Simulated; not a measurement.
# From PBE to G0W0: GeSe (Pnma)

How far does one-shot GW move the PBE gap of GeSe (Pnma)?

Method: PBE, then G0W0 on it, plane waves, PAW.

The database entry behind the starting cell differs from later determinations by our own check (about 0.3 % short), so it need not match the best structure at ambient conditions.

### Step 1. Set-up

It takes space group Pnma (No. 62, orthorhombic). The conventional cell has a = 10.790 Å, b = 3.820 Å, c = 4.380 Å, α = 90.00°, β = 90.00°, γ = 90.00°. Nearest to Ge lie 3 Se at 2.54 to 2.58 Å. Se has 3 Ge at 2.54 to 2.58 Å nearest. Farther neighbours and most contacts between anions are not listed.

Coordinates:

```cif
data_structure
_symmetry_space_group_name_H-M 'P 1'
_symmetry_Int_Tables_number 1
_cell_length_a 10.7900
_cell_length_b 3.8200
_cell_length_c 4.3800
_cell_angle_alpha 90.000
_cell_angle_beta 90.000
_cell_angle_gamma 90.000
_cell_volume 180.53
loop_
_atom_site_label
_atom_site_type_symbol
_atom_site_fract_x
_atom_site_fract_y
_atom_site_fract_z
_atom_site_occupancy
Ge1 Ge 0.12100 0.75000 0.89400 1
Ge2 Ge 0.62100 0.75000 0.60600 1
Ge3 Ge 0.37900 0.25000 0.39400 1
Ge4 Ge 0.87900 0.25000 0.10600 1
Se5 Se 0.85200 0.75000 0.49700 1
Se6 Se 0.35200 0.75000 0.00300 1
Se7 Se 0.64800 0.25000 0.99700 1
Se8 Se 0.14800 0.25000 0.50300 1
```

The cell and positions come from the Crystallography Open Database and are kept as given unless a step says otherwise. The default PAW set here is soft_2. Its files were made with PBE.

### Step 2. Bands along the symmetry lines

Levels along a band path and on the mesh show where this functional puts the band edges.

This step: DFT, PBE, plane waves, PAW.

Contents of input.yaml:

```yaml
crystal:
  lattice:
    - [10.79, 0.0, 0.0]
    - [0.0, 3.82, 0.0]
    - [0.0, 0.0, 4.38]
  atoms:
    - { symbol: Ge, position: [0.121, 0.75, 0.894] }
    - { symbol: Ge, position: [0.621, 0.75, 0.606] }
    - { symbol: Ge, position: [0.379, 0.25, 0.394] }
    - { symbol: Ge, position: [0.879, 0.25, 0.106] }
    - { symbol: Se, position: [0.852, 0.75, 0.497] }
    - { symbol: Se, position: [0.352, 0.75, 0.003] }
    - { symbol: Se, position: [0.648, 0.25, 0.997] }
    - { symbol: Se, position: [0.148, 0.25, 0.503] }
kpoints:
  mp_grid: { grid: [2, 6, 6] }
  band_path:
    path:
      - [[0.0, 0.0, 0.0], [0.5, 0.0, 0.0], [0.5, 0.5, 0.0], [0.0, 0.5, 0.0], [0.0, 0.0, 0.0], [0.0, 0.0, 0.5], [0.5, 0.0, 0.5], [0.5, 0.5, 0.5], [0.0, 0.5, 0.5], [0.0, 0.0, 0.5]]
      - [[0.5, 0.0, 0.0], [0.5, 0.0, 0.5]]
      - [[0.0, 0.5, 0.0], [0.0, 0.5, 0.5]]
      - [[0.5, 0.5, 0.0], [0.5, 0.5, 0.5]]
    npoints: 10
hamiltonian:
  xc: pbe
scf:
  occupations: { method: fermi_dirac, width: 0.02 }
  n_extra_bands: 6
output:
  eigenvalues: true
  write_density: true
  write_potential: true
  elf: true
  volumetric_format: npy
```

Launch:

```bash
$ dft run input.yaml --threads 3 --pin off --max-ram 92160MiB --backend cuda --events-out ev --progress --plain --runs-dir out --devices 1 --max-vram 13GiB  # rebuilt from the run's record
```

Numbers of over 12 decimals in the logs are rounded to 6 here.

The program printed:

```text
scf.n_extra_bands = 6 over 60 filled bands (N_el = 120.0): the run solves 66 bands
GPUs: using 1 of 1 available (devices: 1).
Engine: dft, x86_64-unknown-linux-gnu
Pseudopotentials: kind: paw
Pseudopotential: Ge, paw, valence charge 14, recommended cutoff 420 eV (normal), Ge.paw
Pseudopotential: Se, paw, valence charge 16, recommended cutoff 420 eV (normal), Se.paw
Functional definition: PBE
  parameter kappa = 0.804
  parameter beta = 0.066725
  exchange = pbe_x(kappa = kappa, mu = beta*pi^2/3)
  correlation = pbe_c(beta = beta)
device memory: the entry about to start is reckoned to put 4.2 GiB on a device that reports 62.2 GiB free (of which the cap on the GPU budget leaves the run 13.0 GiB)
GPU FFT provider: cuFFT
GPU libraries: cuBLAS 13.8.2, cuFFT 12.4.0, cuSOLVER 12.3.4
Crystal: 8 atoms, lattice volume = 180.534 Å³
Basis set: ecut = 420 eV, 3547 PW (Γ)
Bands: 66, of which v1, the nominal top of the filled ones, is band 60 counted from 1 (59 counted from 0)
Symmetry: 8 space group operations
Space group: Pnma (ITA 62), of the structure as read, at distance tolerance 5.7e-5 Å
k-points: 32 of 72
Non-local potential: Ge, projectors of the file, l = 0: 2, l = 1: 2, l = 2: 3, l = 3: 1
Non-local potential: Se, projectors of the file, l = 0: 2, l = 1: 2, l = 2: 3, l = 3: 1
PAW form: soft (Blöchl's): semilocal exchange-correlation on the pseudo side does not see the compensation charge
PAW one-centre angular grid: Ge, 590 points (default); XC on 64 Gauss nodes
PAW one-centre angular grid: Se, 590 points (default); XC on 64 Gauss nodes
Initial density: superposition of atomic densities (neutral atoms: chi_scale 0, normalization atom), corrected by the library's trained network
Initial wavefunctions: pseudopotential atomic-orbital guess
GPU buffer pool allocated for 60750 grid points (all kernels)
GPU transforms: local potential and band sums: pruned to the plane-wave sphere, on 75×25×30
Functional: x = pbe(κ = 0.804, μ = 0.219515), c = pbe(β = 0.066725)
SCF iter   1: F=—  HF=-39057.913033 eV  |F-HF|=—  |Δ(HF+E_count)|=         —  Δρ=1.33e-3  dr2=3.76e-3  ethr=1.77e-3  ⟨swp⟩=6.1  Hψ=7519  notcnv=0
preconditioner: auto → Resta (q_TF=auto, 2.549 Å⁻¹)  ε∞=3.0  [insulator: Δε(μ)=0.636 eV  Ē_g=17.654 eV  σ=0.020 eV  W_gap=1.00  n_scr=56 (ndim 8)  ℏωp=24.7 eV  f_vac=0.000  D(μ)=0.00/eV (n_scr^D=0)  ε∞_Penn≈3.0]
SCF iter   2: F=—  HF=-39057.911736 eV  |F-HF|=—  |Δ(HF+E_count)|=   1.30e-3  Δρ=7.10e-4  dr2=8.69e-4  ethr=3.13e-6  ⟨swp⟩=2.0  Hψ=4564  notcnv=0  defer=39
SCF iter   3: F=—  HF=-39057.912285 eV  |F-HF|=—  |Δ(HF+E_count)|=   5.49e-4  Δρ=2.05e-4  dr2=7.34e-5  ethr=7.24e-7  ⟨swp⟩=2.0  Hψ=3981  notcnv=0  defer=41
SCF iter   4: F=—  HF=-39057.912394 eV  |F-HF|=—  |Δ(HF+E_count)|=   1.09e-4  Δρ=8.59e-5  dr2=1.27e-5  ethr=6.12e-8  ⟨swp⟩=2.0  Hψ=3975  notcnv=0  defer=41
SCF iter   5: F=—  HF=-39057.912404 eV  |F-HF|=—  |Δ(HF+E_count)|=   9.81e-6  Δρ=2.11e-5  dr2=8.93e-7  ethr=1.06e-8  ⟨swp⟩=2.0  Hψ=2735  notcnv=0  defer=41
SCF iter   6: F=—  HF=-39057.912405 eV  |F-HF|=—  |Δ(HF+E_count)|=   6.54e-7  Δρ=9.24e-6  dr2=1.18e-7  ethr=7.45e-10  ⟨swp⟩=2.0  Hψ=3933  notcnv=0  defer=41
SCF iter   7: F=-39057.912405 eV  HF=-39057.912405 eV  |F-HF|=1.07e-8  |Δ(HF+E_count)|=   9.19e-8  Δρ=3.28e-6  dr2=1.35e-8  ethr=8.33e-11  ⟨swp⟩=6.2  Hψ=5883  notcnv=0
SCF 1 converged in 7 iterations: F = -39057.912405 eV  dr2 = 1.35e-8
  greatest PAW one-centre occupation: 1.000 electrons in one spin orbital (limit 2), on the Se atom at site 6 (counted from 0), in its partial waves of l = 2
device memory: the entry about to start is reckoned to put 3.6 GiB on a device that reports 61.7 GiB free (of which the cap on the GPU budget leaves the run 13.0 GiB)
NSCF: frozen V_eff on 124 k-points
SCF converged after 7 iterations
Free energy (F): -39057.912405 eV
Harris-Foulkes:  -39057.912405 eV  (|F-HF|=1.07e-8)
Internal energy: -39057.912405 eV  (E = F + TS)
E sigma→0 (E₀):  -39057.912405 eV
Fermi energy:    9.219342 eV
--- Per-component energies (eV) ---
  E_band       = -2050.704404
  E_kinetic    = 914.136867
  E_local      = -18633.641081  (includes V_loc(G=0)·N_el)
  E_nonlocal   = -725.160863
  E_hartree    = 8692.676014
  E_xc         = -719.385561
  E_vxc        = -650.638902  (∫ρ·V_xc dr)
  E_paw        = -15705.626280  (= ΣΔE_a)
  E_vpaw       = -340.756987  (= ΣTr[D̂ρ^β])
  E_aug_tail   = -0.001201  (compensation charges beyond the density's cutoff)
  E_ewald      = -12880.910302
  E_smearing   = -0.000000  (= −TS)
  E_closure    = -0.000000  (closes the sum)
  Σ components = -39057.912405   (vs F -39057.912405, Δ=0.00e0)
--- Band table (eV; the first three rows and the last of 32) ---
  k-point 0: bands = [... 56 lower, 7.5562, 7.7846, 8.0652, 8.7974, 9.5305, 11.5433, 11.6339, 11.6556, ... 2 higher]
  k-point 1: bands = [... 56 lower, 7.5495, 7.5908, 8.2485, 8.7089, 9.6775, 10.9821, 11.5239, 11.6550, ... 2 higher]
  k-point 2: bands = [... 56 lower, 7.4027, 8.3459, 8.3940, 8.8943, 9.9987, 10.3011, 10.4964, 10.9717, ... 2 higher]
  k-point 31: bands = [... 56 lower, 7.3891, 7.3891, 7.3891, 7.3891, 11.4494, 11.4494, 11.4494, 11.4494, ... 2 higher]
```

Run time: 4.3 s. Hardware: 1 × NVIDIA H100 80GB HBM3 (shared by 6 runs) with 3 threads of AMD EPYC 7R13 (Zen 3), shared host; peak memory 1.1 GiB; 6.9 s of CPU time.

The column dr2 measures how far the density is from self-consistency, as an energy; F and HF (Harris–Foulkes) agree once it is small.

This step gave:

* filled bands: 60
* gap: 0.6361 eV
* valence top at: k = (0.000, 0.000, 0.333)
* conduction bottom at: Γ
* least direct gap: 0.7331 eV

Over mesh and path the gap is 0.636 eV, from k = (0.000, 0.000, 0.333) to k = Γ. The least direct gap found is 0.733 eV, at k = Γ.

The electronic bands at the labelled points (eV, zero at the top of the highest nominally filled band):

```csv
point,band 57,band 58,band 59,band 60,band 61,band 62,band 63,band 64
Γ,-1.34,-1.11,-0.83,-0.10,0.64,2.65,2.74,2.76
halfway,-1.69,-1.42,-0.70,-0.17,1.42,2.44,2.56,2.86
X,-1.65,-1.65,-0.41,-0.41,2.35,2.35,2.51,2.51
halfway,-1.79,-1.79,-0.51,-0.51,1.53,1.53,2.48,2.48
S,-1.62,-1.62,-1.62,-1.62,1.48,1.48,1.48,1.48
halfway,-1.54,-1.54,-1.47,-1.47,1.28,1.28,1.35,1.35
Y,-1.49,-1.49,-1.23,-1.23,1.14,1.14,1.22,1.22
halfway,-1.65,-0.79,-0.77,-0.58,1.09,1.16,1.99,2.52
Γ,-1.34,-1.11,-0.83,-0.10,0.64,2.65,2.74,2.76
halfway,-1.39,-1.02,-0.34,-0.23,1.04,1.52,2.09,2.41
Z,-1.01,-1.01,-0.40,-0.40,1.34,1.34,2.09,2.09
halfway,-0.78,-0.78,-0.42,-0.42,1.34,1.34,2.12,2.12
U,-0.65,-0.65,-0.49,-0.49,1.39,1.39,2.06,2.06
halfway,-1.65,-1.65,-1.23,-1.23,2.76,2.76,3.32,3.32
R,-1.51,-1.51,-1.51,-1.51,2.56,2.56,2.56,2.56
halfway,-1.96,-1.96,-1.45,-1.45,2.67,2.67,2.97,2.97
T,-2.28,-2.28,-1.57,-1.57,2.96,2.96,3.27,3.27
halfway,-1.63,-1.63,-0.82,-0.82,1.74,1.74,3.33,3.33
Z,-1.01,-1.01,-0.40,-0.40,1.34,1.34,2.09,2.09
jump to X,-1.65,-1.65,-0.41,-0.41,2.35,2.35,2.51,2.51
halfway,-1.33,-1.33,-0.63,-0.63,1.95,1.95,2.56,2.56
U,-0.65,-0.65,-0.49,-0.49,1.39,1.39,2.06,2.06
jump to Y,-1.49,-1.49,-1.23,-1.23,1.14,1.14,1.22,1.22
halfway,-2.09,-2.09,-1.04,-1.04,1.48,1.48,2.90,2.90
T,-2.28,-2.28,-1.57,-1.57,2.96,2.96,3.27,3.27
jump to S,-1.62,-1.62,-1.62,-1.62,1.48,1.48,1.48,1.48
```

Valence density in the ac plane at fractional y = 0.250, with atoms of Ge and Se within 0.2 Å of it. It is the smooth field of the valence electrons, not physical close to the nuclei.

Ten steps, logarithmic in the rise over the least value, from '0' (0 e/Å³) to '9' (40 e/Å³), each cell a mean:
```
000000000000000012687311112210
000000000000000001343210000000
000111000000000000111100000000
001232100000000000000000000000
002465310011110000000000000000
013698421134420000000000000000
012587311269731000000000000000
001343211269731000000000001000
000111100135420000011000123210
000000000011100001222111157621
000000000000000012465311279831
000000000000000013698421257621
```
Columns run along a (10.8 Å), rows up along c (4.4 Å). Atoms in or near the plane, at fractional coordinates: Ge at (0.38, 0.39), Ge at (0.88, 0.11), Se at (0.65, 0.00), Se at (0.15, 0.50).

ELF in the ac plane at fractional y = 0.250, with atoms of Ge and Se within 0.2 Å of it. It is the smooth field of the valence electrons, not physical close to the nuclei.

Ten even steps from '_' (0.03) to '@' (0.84), each cell a mean:
```
--____________________________--##@@**--==%%%%**====++**##%%
..__..::----::________________..++%%%%##%%%%##==--==**####==
__..==**####**--..____......____::++##%%%%##==......----::..
..==##%%%%%%%%**--::--++**++::____::==++++==..______________
::##%%##++**%%%%++==++++**%%##::____......__________________
--%%@@**..--%%@@##==--::==**%%==____________________________
--%%@@%%==++%%@@**--______==##++..______________........____
..##@@@@@@%%@@%%++--______==**==....------..__..::::----::..
..--##@@@@%%##++----::..::====::::++%%%%##**--::::--::--==--
--..--++**++--....::--------::..++@@@@@@@@%%**==--..__..==++
++..__......______..::::::..__::%%@@@@####@@%%**--______==**
++..________________....______--%%@@**::--%%@@##==::__::++##
```
Columns run along a (10.8 Å), rows up along c (4.4 Å). Atoms in or near the plane, at fractional coordinates: Ge at (0.38, 0.39), Ge at (0.88, 0.11), Se at (0.65, 0.00), Se at (0.15, 0.50).

(Continued in part 2 of 2.)

[Paths, hosts, dates, memory and timing lines, banners, echoed tables and standing remarks are left out of the program output.]

[Logs are printed without paths, hosts, clocks, repeated set-up lines and the standing remarks that a program may print on its own settings, such as how far it seeks lower states.]

[Runs of the session that timed out or met a known fault of the program may be left out.]

[Cells called generated may have been cut or substituted from an entry of the Crystallography Open Database or the Materials Project.]

[Hosts, paths, dates, database ids (printed as entryN), source tags and the programs' standing remarks are cut or masked in the printed files.]

[Where an RPA ε∞ is given, it is that of the G0W0 mesh and is not shown converged in it. Names of k-points follow the symmetry that the program found, which can be lower than the space group named. Band edges on a path are those of the sampled points; other points can move an edge, and change direct to indirect where valleys lie close.]

[Hybrid gaps are those of their k-mesh and are not shown converged in it.]
